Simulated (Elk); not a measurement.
# CuI (Marshite): second-harmonic generation and kin

Aim: the second-order susceptibility of CuI (Marshite), which has no centre of inversion. The cell comes from an older database entry, whose edges can differ from later determinations, mostly by under a per cent.

Method: DFT, PBE, all-electron APW+lo, Dirac cores, scalar-relativistic bands, independent-particle optical response without local fields, in Elk 11.2.3 (patched build).

The database entry behind the starting cell differs from later determinations by our own check (about 0.15 % long (mineral sample)), so it need not match the best structure at ambient conditions.

**1. Set-up**

It takes space group F-43m (No. 216, cubic). The conventional cell has a = 6.063 Å, b = 6.063 Å, c = 6.063 Å, α = 90.00°, β = 90.00°, γ = 90.00°. I has 4 Cu at 2.63 Å nearest. Nearest to Cu lie 4 I at 2.63 Å. Farther neighbours and most contacts between anions are not listed.

**2. Ground state**

The self-consistent density comes first; it also tells whether there is a gap, which decides the occupations and the need for a Drude term.

This step: DFT, PBE, all-electron APW+lo, Dirac cores, scalar-relativistic bands, ground state (Elk 11.2.3 (patched build)).

Input file elk.in:

```
tasks
  0
  120

xctype
  20

nempty
  14

lorbcnd
  .true.

rgkmax
  7.0

swidth
  0.0018375

maxscl
  100

epsengy
  1e-05

sppath
  './'

avec
  0.000000000000 5.728704746803 5.728704746803
  5.728704746803 0.000000000000 5.728704746803
  5.728704746803 5.728704746803 0.000000000000

atoms
  2
  'I.in'
  1
  0.000000000000 0.000000000000 0.000000000000   0.000 0.000 0.000
  'Cu.in'
  1
  0.750000000000 0.750000000000 0.750000000000   0.000 0.000 0.000

ngridk
  10 10 10
```

On the command line:

```
$ OMP_NUM_THREADS=4 elk
```

Numbers of over 12 decimals in the logs are rounded to 6 here.

What it wrote:

```text
┌─────────────────────────┐
│ Elk code version 11.2.3 │
└─────────────────────────┘

All units are atomic (Hartree, Bohr, etc.)

┌─────────────────────────────────────────────────┐
│ Ground-state run starting from atomic densities │
└─────────────────────────────────────────────────┘

Lattice vectors :
   0.000000000       5.728704747       5.728704747
   5.728704747       0.000000000       5.728704747
   5.728704747       5.728704747       0.000000000

Reciprocal lattice vectors :
 -0.5483949326      0.5483949326      0.5483949326
[...]
species : 1 (I)
   atom 1                    :    50.83838326     (  0.2629874248E-03)
  species : 2 (Cu)
   atom 1                    :    28.06037819     (  0.2061689207E-03)
 total in muffin-tins        :    78.89876144
 total calculated charge     :    81.99935248
 total charge                :    82.00000000
 error                       :   0.6475183088E-03

┌──────────────────────────────┐
│ Self-consistent loop stopped │
└──────────────────────────────┘

Warning : core states of species 1 leak from the muffin-tin :   0.2629874248E-03

Warning : core states of species 2 leak from the muffin-tin :   0.2061689207E-03

Wrote STATE.OUT
[key lines of the parts left out:]
total energy                :     -8774.0955163592
```

Elapsed: 19 s, on 4 threads of Arm Neoverse V2, shared host; peak memory 0.13 GiB.

Numbers from this step:

| Quantity | Value |
| --- | --- |
| total energy | -8774 Ha |
| Fermi energy | 4.595 eV |
| DOS at the Fermi level | 4.22e-6 states/eV/cell |
| gap on the k-mesh | 1.097 eV |
| direct gap on the mesh | 1.097 eV |

There is a gap, 1.10 eV on this mesh (points off the mesh can give less).

**3. Independent particles**

With the density converged, the vertical transitions are summed over the zone.

This step: DFT, PBE, all-electron APW+lo, Dirac cores, scalar-relativistic bands, independent-particle optical response without local fields (Elk 11.2.3 (patched build)).

Changes to elk.in since step 2:

```diff
@@ -1,4 +1,6 @@
 tasks
-  0
-  120
+  121
+
+optcomp
+  1 1
 
@@ -17,9 +19,7 @@
 swidth
-  0.0018375
+  0.0073499
 
-maxscl
-  100
-
-epsengy
-  1e-05
+wplot
+  400 100 0
+  0.0 0.80849
```

On the command line:

```
$ OMP_NUM_THREADS=4 elk
```

What it wrote:

```text
┌─────────────────────────────────┐
│ Elk code version 11.2.3 started │
└─────────────────────────────────┘

Info(readinput): the functional depends on the density's gradient
 muffin-tin radial points multiplied by    2.00000
 (not where nrmtscf is given)

┌────────────────────┐
│ Current task : 121 │
└────────────────────┘
Info(checkmt): changed muffin-tin radius of species 1 (I) from   2.6000 to   2.5538
Info(checkmt): changed muffin-tin radius of species 2 (Cu) from   2.4000 to   2.3574

Info(dielectric):
 dielectric tensor written to EPSILON_ij.OUT
 optical conductivity written to SIGMA_ij.OUT
 for components
  i = 1, j = 1

┌──────────────────┐
│ Elk code stopped │
└──────────────────┘
```

The job ended after 1.8 s (4 threads; peak memory 0.04 GiB).

Read-outs, printed or worked out from the files:

| Quantity | Value |
| --- | --- |
| electronic dielectric constant ε∞, mean over x, y and z (by symmetry where fewer were run) | 6.828 |

The Im ε, E ∥ x has structure finer than the step of the table below, so its rows give means over 0.5 eV, whole bins alone (the curve runs from 0 to 21.9 eV). Peaks (eV: height): 4.57: 7.25, 6.82: 9.43.

Sum at mesh points, not converged in k; values under the direct gap are tails of Lorentzian lines. The Im ε, E ∥ x by photon energy; means over each step:

```csv
photon energy (eV),"Im ε, E ∥ x"
0.5,0.124
1.0,0.524
1.5,0.965
2.0,1.41
2.5,2.34
3.0,3.51
3.5,3.63
4.0,5.22
4.5,6.88
5.0,5.27
5.5,5.93
6.0,7.98
6.5,8.06
7.0,8.68
7.5,5.55
8.0,3.58
8.5,4.07
9.0,3.78
9.5,3.44
10.0,2.36
10.5,1.82
11.0,1.38
11.5,1.24
12.0,1.30
12.5,1.09
13.0,1.03
13.5,0.975
14.0,0.875
14.5,0.808
15.0,0.833
15.5,0.711
16.0,0.653
16.5,0.618
17.0,0.574
17.5,0.609
18.0,0.494
18.5,0.436
19.0,0.405
19.5,0.381
20.0,0.367
20.5,0.351
21.0,0.311
21.5,0.268
```

**4. Second-harmonic generation**

χ(2) couples two photons to one and vanishes in a crystal with a centre of inversion.

This step: DFT, PBE, all-electron APW+lo, Dirac cores, scalar-relativistic bands, independent-particle second-harmonic generation (Elk 11.2.3 (patched build)).

Changes to elk.in since step 3:

```diff
@@ -1,6 +1,6 @@
 tasks
-  121
+  125
 
 optcomp
-  1 1
+  1 2 3
 
@@ -19,7 +19,7 @@
 swidth
-  0.0073499
+  0.0018375
 
 wplot
-  400 100 0
-  0.0 0.80849
+  240 100 0
+  0.0 0.2205
```

On the command line:

```
$ OMP_NUM_THREADS=4 elk
```

What it wrote:

```text
┌─────────────────────────────────┐
│ Elk code version 11.2.3 started │
└─────────────────────────────────┘

Info(readinput): the functional depends on the density's gradient
 muffin-tin radial points multiplied by    2.00000
 (not where nrmtscf is given)

┌────────────────────┐
│ Current task : 125 │
└────────────────────┘
Info(checkmt): changed muffin-tin radius of species 1 (I) from   2.6000 to   2.5538
Info(checkmt): changed muffin-tin radius of species 2 (Cu) from   2.4000 to   2.3574

Info(nonlinopt):
 Following the convention in Phys. Rev. B 48, 11705 (1993) and
 Phys. Rev. B 53, 10751 (1996), the second-order response
 functions χ_II(-2ω;ω,ω), η_II(-2ω;ω,ω) and i/2ω σ_II(-2ω;ω,ω)
 were written to the files CHI_II_2WWW_abc.OUT,
 ETA_II_2WWW_abc.OUT and SIGMA_II_2WWW_abc.OUT, respectively

 The total second-order response function χ(-2ω;ω,ω) was
 written to the file CHI_2WWW_abc.OUT

 This was done for Cartesian components :
  a = 1, b = 2, c = 3

┌──────────────────┐
│ Elk code stopped │
└──────────────────┘
```

Wall time 1.9 s (4 threads); peak memory 0.04 GiB.

This step gave:

| Property | Result |
| --- | --- |
| largest chi(2) component at low energy | 8.532 pm/V |
| largest chi(2) at a resonance | 450.4 pm/V |

Sum at mesh points, not converged in k. Table of |χ(2)(−2ω;ω,ω)|, xyz by pump photon energy:

```csv
pump photon energy (eV),"|χ(2)(−2ω;ω,ω)|, xyz (pm/V)"
0.2,8.55
0.4,7.77
0.6,25.8
0.8,32.3
1.0,39.8
1.2,47.6
1.4,102
1.6,70.8
1.8,113
2.0,169
2.2,192
2.4,201
2.6,79.3
2.8,163
3.0,204
3.2,132
3.4,436
3.6,287
3.8,153
4.0,112
4.2,133
4.4,46.9
4.6,46.6
4.8,25.6
5.0,37.7
5.2,26.9
5.4,32.6
5.6,20.7
5.8,44.2
```

**5. What came out**

```json
{
  "electronic dielectric constant ε∞, mean over x, y and z (by symmetry where fewer were run) (independent particles)": "6.83",
  "largest chi(2) component at low energy (second-harmonic generation, xyz)": "8.53 pm/V"
}
```

**Reading.** The largest component at low energy is 8.53 pm/V; the highest resonance of the components run reaches 450 pm/V on the program's fine grid, a height that hangs on mesh and broadening. Excitons and phonon-assisted transitions are missing, and so are local fields; PBE gaps are as a rule too small, which pulls the onset down and ε∞ up. Spin-orbit coupling is left out although heavy atoms are present. In the base run the sum runs over mesh points 0.18 Å⁻¹ apart with no interpolation, so peaks are partly noise of the mesh; over so small a direct gap single mesh points weigh heavily, so ε∞, n and their changes from run to run can be far off. These are independent-particle sums without local fields or excitons, and a gap that is too small makes χ(2) too large.

[Machine, clock and banner lines and Python warnings are left out of the logs.]

[Logs are printed without paths, hosts, clocks, repeated set-up lines and the standing remarks that a program may print on its own settings, such as how far it seeks lower states.]

[Hosts, paths, dates, database ids (printed as entryN), source tags and the programs' standing remarks are cut or masked in the printed files.]
